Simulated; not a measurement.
**Optical spectrum of AlNi, level by level**

Aim: to see which settings the spectrum of AlNi depends on, and what each costs. The cell comes from an older database entry, whose edges can differ from later determinations, mostly by under a per cent.

Program: an electronic-structure code. Level of theory: DFT, PBE, plane-wave PAW, default files, scalar-relativistic, independent-particle optical response without local fields. Results are calculated unless marked as measured.

The database entry behind the starting cell differs from later determinations by our own check (about 0.2 % short), so it need not match the best structure at ambient conditions.

## Step 1: Set-up

Symmetry: Pm-3m, No. 221, cubic system. The conventional cell has a = 2.881 Å, b = 2.881 Å, c = 2.881 Å, α = 90.00°, β = 90.00°, γ = 90.00°. Ni has 8 Al at 2.50 Å nearest. Nearest to Al lie 8 Ni at 2.50 Å. Farther neighbours are not listed.

Coordinates:

```cif
data_structure
_symmetry_space_group_name_H-M 'P 1'
_symmetry_Int_Tables_number 1
_cell_length_a 2.8810
_cell_length_b 2.8810
_cell_length_c 2.8810
_cell_angle_alpha 90.000
_cell_angle_beta 90.000
_cell_angle_gamma 90.000
_cell_volume 23.91
loop_
_atom_site_label
_atom_site_type_symbol
_atom_site_fract_x
_atom_site_fract_y
_atom_site_fract_z
_atom_site_occupancy
Ni1 Ni 0.50000 0.50000 0.50000 1
Al2 Al 0.00000 0.00000 0.00000 1
```

## Step 2: Spectrum

The spectrum is a sum over vertical transitions between filled and empty bands at the fixed density, so many empty bands are needed.

Contents of input.yaml:

```yaml
crystal:
  lattice:
    - [2.881, 0.0, 0.0]
    - [0.0, 2.881, 0.0]
    - [0.0, 0.0, 2.881]
  atoms:
    - { symbol: Ni, position: [0.5, 0.5, 0.5] }
    - { symbol: Al, position: [0.0, 0.0, 0.0] }
kpoints:
  mp_grid: { grid: [10, 10, 10] }
scf:
  occupations: { method: fermi_dirac, width: 0.05 }
hamiltonian:
  xc: pbe
  pseudopotentials: { kind: paw }
output:
  optics:
    e_range: [0, 20]
    de: 0.05
    sigma: 0.1
    drude_damping: 0.03
    nscf_kmesh: { grid: [12, 12, 12] }
    bands: { spectra_wanted_up_to: 20 }
```

Command:

```console
> dft run input.yaml --threads 4 --pin off --max-ram 8192MiB --backend cpu --events-out ev --progress --plain --runs-dir out
```

Numbers of over 12 decimals in the logs are rounded to 6 here.

The program printed:

```text
[...]
Crystal: 2 atoms, lattice volume = 23.913 Å³
Basis set: ecut = 420 eV, 461 PW (Γ)
Bands: 15, of which v1, the nominal top of the filled ones, is band 11 counted from 1 (10 counted from 0)
[...]
Space group: Pm-3m (ITA 221), of the structure as read, at distance tolerance 2.9e-5 Å
k-points: 56 of 1000
[...]
SCF 1 converged in 7 iterations: F = -6378.536036 eV  dr2 = 1.99e-12
[...]
SCF converged after 7 iterations
Free energy (F): -6378.536036 eV
[...]
Fermi energy:    13.997025 eV
[...]
(head of the table of spectra)
# intraband_term = drude
# n_periodic_directions = 3
# eps1_interband_at_0(xx yy zz xy xz yz) = 66.851346 66.851346 66.851346 0.000000 -0.000000 0.000000
# eps1_interband_at_0_completed(xx yy zz) = 66.944755 66.944755 66.944755
# k_sum = mesh_cells
# eps2_relative_error = 0.0032
# drude_weight_relative_error = 0.0077
# eps1_interband_at_0_relative_error = 0.0224
# f_sum_interband_n_eff(xx yy zz) = 7.498342 7.498342 7.498342
# f_sum_interband_n_eff_momentum_only(xx yy zz) = 5.783220 5.783220 5.783220
# fermi_ev = 13.985772
# fermi_mp_grid = 12 12 12
# fermi_mp_shift = 0 0 0
# occupation_method = fermi_dirac
# smearing_width_ev = 5e-2
# drude_damping_ev = 3e-2
# drude_plasma_energy_squared_ev2(xx yy zz xy xz yz) = 51.018458 51.018458 51.018458 0.000000 0.000000 0.000000
# drude_plasma_energy_ev(xx yy zz) = 7.142721 7.142721 7.142721
# f_sum_intraband_n_eff(xx yy zz) = 0.884795 0.884795 0.884795
# f_sum_n_eff(xx yy zz) = 8.383136 8.383136 8.383136 of n_electrons = 21.000000
```

It took 4.4 s on 4 threads of Intel Xeon 6975P-C (Granite Rapids), shared host; peak memory 0.84 GiB.

This run has no spin polarisation, although Ni can carry a moment.

Read-outs, printed or worked out from the files:

```
main peak of the optical conductivity above 1 eV, first axis : 4.233 eV
Drude plasma energy, first axis                              : 7.143 eV
bands summed                                                 : 27
spectra valid up to                                          : 26.17 eV
program's estimate of the k-sum error in Im epsilon          : 0.32 %
electrons in the f-sum                                       : 8.383
```

The Im ε, any direction has structure finer than the step of the table below, so its rows give means over 1 eV, whole bins alone (the curve runs from 0.3 to 20 eV). Peaks (eV: height): 2.5: 18.7, 4.2: 19.6, 5.5: 11.3.

The Im ε, any direction by photon energy; means over each step:

```
photon energy (eV)  Im ε, any direction
                 1                 5.32
                 2                 9.97
                 3                 10.5
                 4                 10.4
                 5                 9.58
                 6                 9.61
                 7                 6.18
                 8                 5.59
                 9                 3.56
                10                 2.41
                11                 2.03
                12                 1.51
                13                0.996
                14                0.877
                15                0.762
                16                0.726
                17                0.608
                18                0.638
                19                0.533
```

## Step 3: Functional LDA

Another local or semilocal functional on the same cell shows how much of the result is the choice of functional.

This step: DFT, LDA, plane-wave PAW, default files, scalar-relativistic, independent-particle optical response without local fields.

Edit input.yaml of step 2 so:

```diff
@@ -13,3 +13,3 @@
 hamiltonian:
-  xc: pbe
+  xc: lda
   pseudopotentials: { kind: paw }
```

The program printed:

```text
[...]
Crystal: 2 atoms, lattice volume = 23.913 Å³
Basis set: ecut = 420 eV, 461 PW (Γ)
Bands: 15, of which v1, the nominal top of the filled ones, is band 11 counted from 1 (10 counted from 0)
[...]
k-points: 56 of 1000
[...]
SCF 1 converged in 7 iterations: F = -6287.637882 eV  dr2 = 5.33e-13
[...]
SCF converged after 7 iterations
Free energy (F): -6287.637882 eV
[...]
Fermi energy:    13.664848 eV
[...]
(head of the table of spectra)
# intraband_term = drude
# n_periodic_directions = 3
[...]
# eps1_interband_at_0_completed(xx yy zz) = 64.158727 64.158727 64.158727
# k_sum = mesh_cells
# eps2_relative_error = 0.0032
# drude_weight_relative_error = 0.0066
# eps1_interband_at_0_relative_error = 0.0192
# f_sum_interband_n_eff(xx yy zz) = 7.445242 7.445242 7.445242
# f_sum_interband_n_eff_momentum_only(xx yy zz) = 5.771021 5.771021 5.771021
# fermi_ev = 13.648580
# fermi_mp_grid = 12 12 12
# fermi_mp_shift = 0 0 0
# occupation_method = fermi_dirac
# smearing_width_ev = 5e-2
# drude_damping_ev = 3e-2
[...]
# drude_plasma_energy_ev(xx yy zz) = 7.216109 7.216109 7.216109
# f_sum_intraband_n_eff(xx yy zz) = 0.903070 0.903070 0.903070
# f_sum_n_eff(xx yy zz) = 8.348312 8.348312 8.348312 of n_electrons = 21.000000
```

Wall time 4.4 s (4 threads); peak memory 0.85 GiB.

This step gave:

- main peak of the optical conductivity above 1 eV, first axis: 4.215 eV
- Drude plasma energy, first axis: 7.216 eV
- spectra valid up to: 26.23 eV
- electrons in the f-sum: 8.348

The Im ε has structure finer than the step of the table below, so its rows give means over 0.5 eV, whole bins alone (the curve runs from 0.3 to 20 eV). Peaks (eV: height): base run 2.50: 18.7, 4.25: 19.6, 5.55: 11.3; functional LDA 2.50: 19.0, 4.20: 19.6.

The runs together. The Im ε by photon energy; means over each step:

```
photon energy (eV)  base run  functional LDA
               1.0      3.78            3.69
               1.5      4.54            4.45
               2.0      8.94            9.10
               2.5      17.0            17.3
               3.0      9.20            9.26
               3.5      6.63            6.66
               4.0      10.4            10.8
               4.5      12.1            11.9
               5.0      8.93            9.03
               5.5      10.9            10.6
               6.0      9.84            9.50
               6.5      7.20            7.05
               7.0      5.97            5.92
               7.5      6.41            6.51
               8.0      5.53            5.32
               8.5      4.27            4.16
               9.0      3.57            3.48
               9.5      2.89            2.83
              10.0      2.38            2.32
              10.5      2.10            2.07
              11.0      2.06            2.01
              11.5      1.86            1.87
              12.0      1.51            1.50
              12.5      1.19            1.19
              13.0     0.974           0.976
              13.5     0.930           0.931
              14.0     0.878           0.875
              14.5     0.802           0.802
              15.0     0.759           0.762
              15.5     0.751           0.756
              16.0     0.738           0.736
              16.5     0.634           0.626
              17.0     0.583           0.575
              17.5     0.665           0.663
              18.0     0.647           0.635
              18.5     0.575           0.563
              19.0     0.542           0.537
              19.5     0.482           0.480
```

The conductivity's main peak above 1 eV goes from 4.23 to 4.21 eV and the Drude plasma energy along the first axis goes from 7.14 to 7.22 eV, at about the same cost.

## Step 4: Functional r2SCAN

The geometry of step 2 again, with the functional and the cutoff changed.

One rung up from the GGA: a meta-GGA.

This step: DFT, r2SCAN, plane-wave PAW, default files, scalar-relativistic, independent-particle optical response without local fields.

Edit input.yaml of step 3 so:

```diff
@@ -13,3 +13,3 @@
 hamiltonian:
-  xc: lda
+  xc: r2scan
   pseudopotentials: { kind: paw }
```

Total energies of two functionals don't compare. The cutoff isn't typed and follows the default for these files.

The program printed:

```text
[...]
Crystal: 2 atoms, lattice volume = 23.913 Å³
Basis set: ecut = 500 eV, 619 PW (Γ), exchange–correlation on 96×96×96 points (64 copies of the dense FFT grid, shifted against one another)
Bands: 15, of which v1, the nominal top of the filled ones, is band 11 counted from 1 (10 counted from 0)
[...]
k-points: 56 of 1000
[...]
SCF 1 converged in 10 iterations: F = -6387.057189 eV  dr2 = 2.17e-12
[...]
SCF converged after 10 iterations
Free energy (F): -6387.057189 eV
[...]
Fermi energy:    13.847508 eV
[...]
(head of the table of spectra)
# intraband_term = drude
# n_periodic_directions = 3
[...]
# eps1_interband_at_0_completed(xx yy zz) = 65.839801 65.839801 65.839801
# k_sum = mesh_cells
# eps2_relative_error = 0.0011
# drude_weight_relative_error = 0.0039
# eps1_interband_at_0_relative_error = 0.0096
# f_sum_interband_n_eff(xx yy zz) = 7.931037 7.931037 7.931037
# f_sum_interband_n_eff_momentum_only(xx yy zz) = 5.535673 5.535673 5.535673
# fermi_ev = 13.846968
# fermi_mp_grid = 12 12 12
# fermi_mp_shift = 0 0 0
# occupation_method = fermi_dirac
# smearing_width_ev = 5e-2
# drude_damping_ev = 3e-2
[...]
# drude_plasma_energy_ev(xx yy zz) = 7.214595 7.214595 7.214595
# f_sum_intraband_n_eff(xx yy zz) = 0.902691 0.902691 0.902691
# f_sum_n_eff(xx yy zz) = 8.833728 8.833728 8.833728 of n_electrons = 21.000000
```

Run time: 9.3 s. Hardware: 4 threads; peak memory 1.1 GiB; 35 s of CPU time.

Numbers from this step:

- main peak of the optical conductivity above 1 eV, first axis: 4.453 eV
- Drude plasma energy, first axis: 7.215 eV
- spectra valid up to: 27.86 eV
- program's estimate of the k-sum error in Im epsilon: 0.11 %
- electrons in the f-sum: 8.834

The Im ε has structure finer than the step of the table below, so its rows give means over 1 eV, whole bins alone (the curve runs from 0.3 to 20 eV). Peaks (eV: height): base run 2.5: 18.7, 4.2: 19.6, 5.5: 11.3; functional r2SCAN 2.6: 17.3, 4.5: 19.6, 6.0: 10.9.

The runs together. Table of Im ε by photon energy; means over each step:

```
photon energy (eV)  base run  functional r2SCAN
                 1      5.32               5.25
                 2      9.97               7.57
                 3      10.5               11.5
                 4      10.4               8.62
                 5      9.58               9.47
                 6      9.61               10.0
                 7      6.18               6.57
                 8      5.59               5.50
                 9      3.56               4.32
                10      2.41               2.89
                11      2.03               2.09
                12      1.51               1.83
                13     0.996               1.24
                14     0.877              0.883
                15     0.762              0.802
                16     0.726              0.711
                17     0.608              0.684
                18     0.638              0.593
                19     0.533              0.628
```

The conductivity's main peak above 1 eV goes from 4.23 to 4.45 eV and the Drude plasma energy along the first axis goes from 7.14 to 7.21 eV, at 2.1 times the base run's time.

## Step 5: Cost and result

Times are for 4 threads of Intel Xeon 6975P-C (Granite Rapids), shared host. Results by setting:

```
no.                run  main peak of the optical conductivity above 1 eV, first axis (eV)  Drude plasma energy, first axis (eV)   time  memory (GiB)
  1           spectrum                                                              4.233                                 7.143  4.4 s          0.84
  2     functional LDA                                                              4.215                                 7.216  4.4 s          0.85
  3  functional r2SCAN                                                              4.453                                 7.215  9.3 s           1.1
```

## Step 6: Outcome

```yaml
main_peak_of_the_optical_conductivity_above_1_ev_first_axis: 4.23 eV
drude_plasma_energy_first_axis: 7.14 eV
```

What this shows: The Drude plasma energy along the first axis moves most in “functional LDA” (+1 %) and “functional r2SCAN” (+1 %). Along x the bare Drude plasma energy is 7.1 eV; Re ε first rises through zero at 1.76 eV, far lower, because interband transitions screen the carriers. Im ε is 5.3 there, so the loss peak at that energy is weak. In the base run ε includes the program's bounded estimate of what the bands above those summed add. The carriers' damping of 0.03 eV is typed, not computed; at 0.8 eV the carriers give 69 % of Im ε along the first axis; the rest comes from the sum over bands, which at low energy also holds close bands and the noise of the mesh. The run has no spin polarisation; magnetic order or correlation, untested here, could change the spectrum. The Fermi-Dirac width of 0.05 eV acts as an electron temperature of 580 K in the carriers' term.

[Logs are printed without paths, hosts, clocks, repeated set-up lines and the standing remarks that a program may print on its own settings, such as how far it seeks lower states.]

[Hosts, paths, dates, database ids (printed as entryN), source tags and the programs' standing remarks are cut or masked in the printed files.]
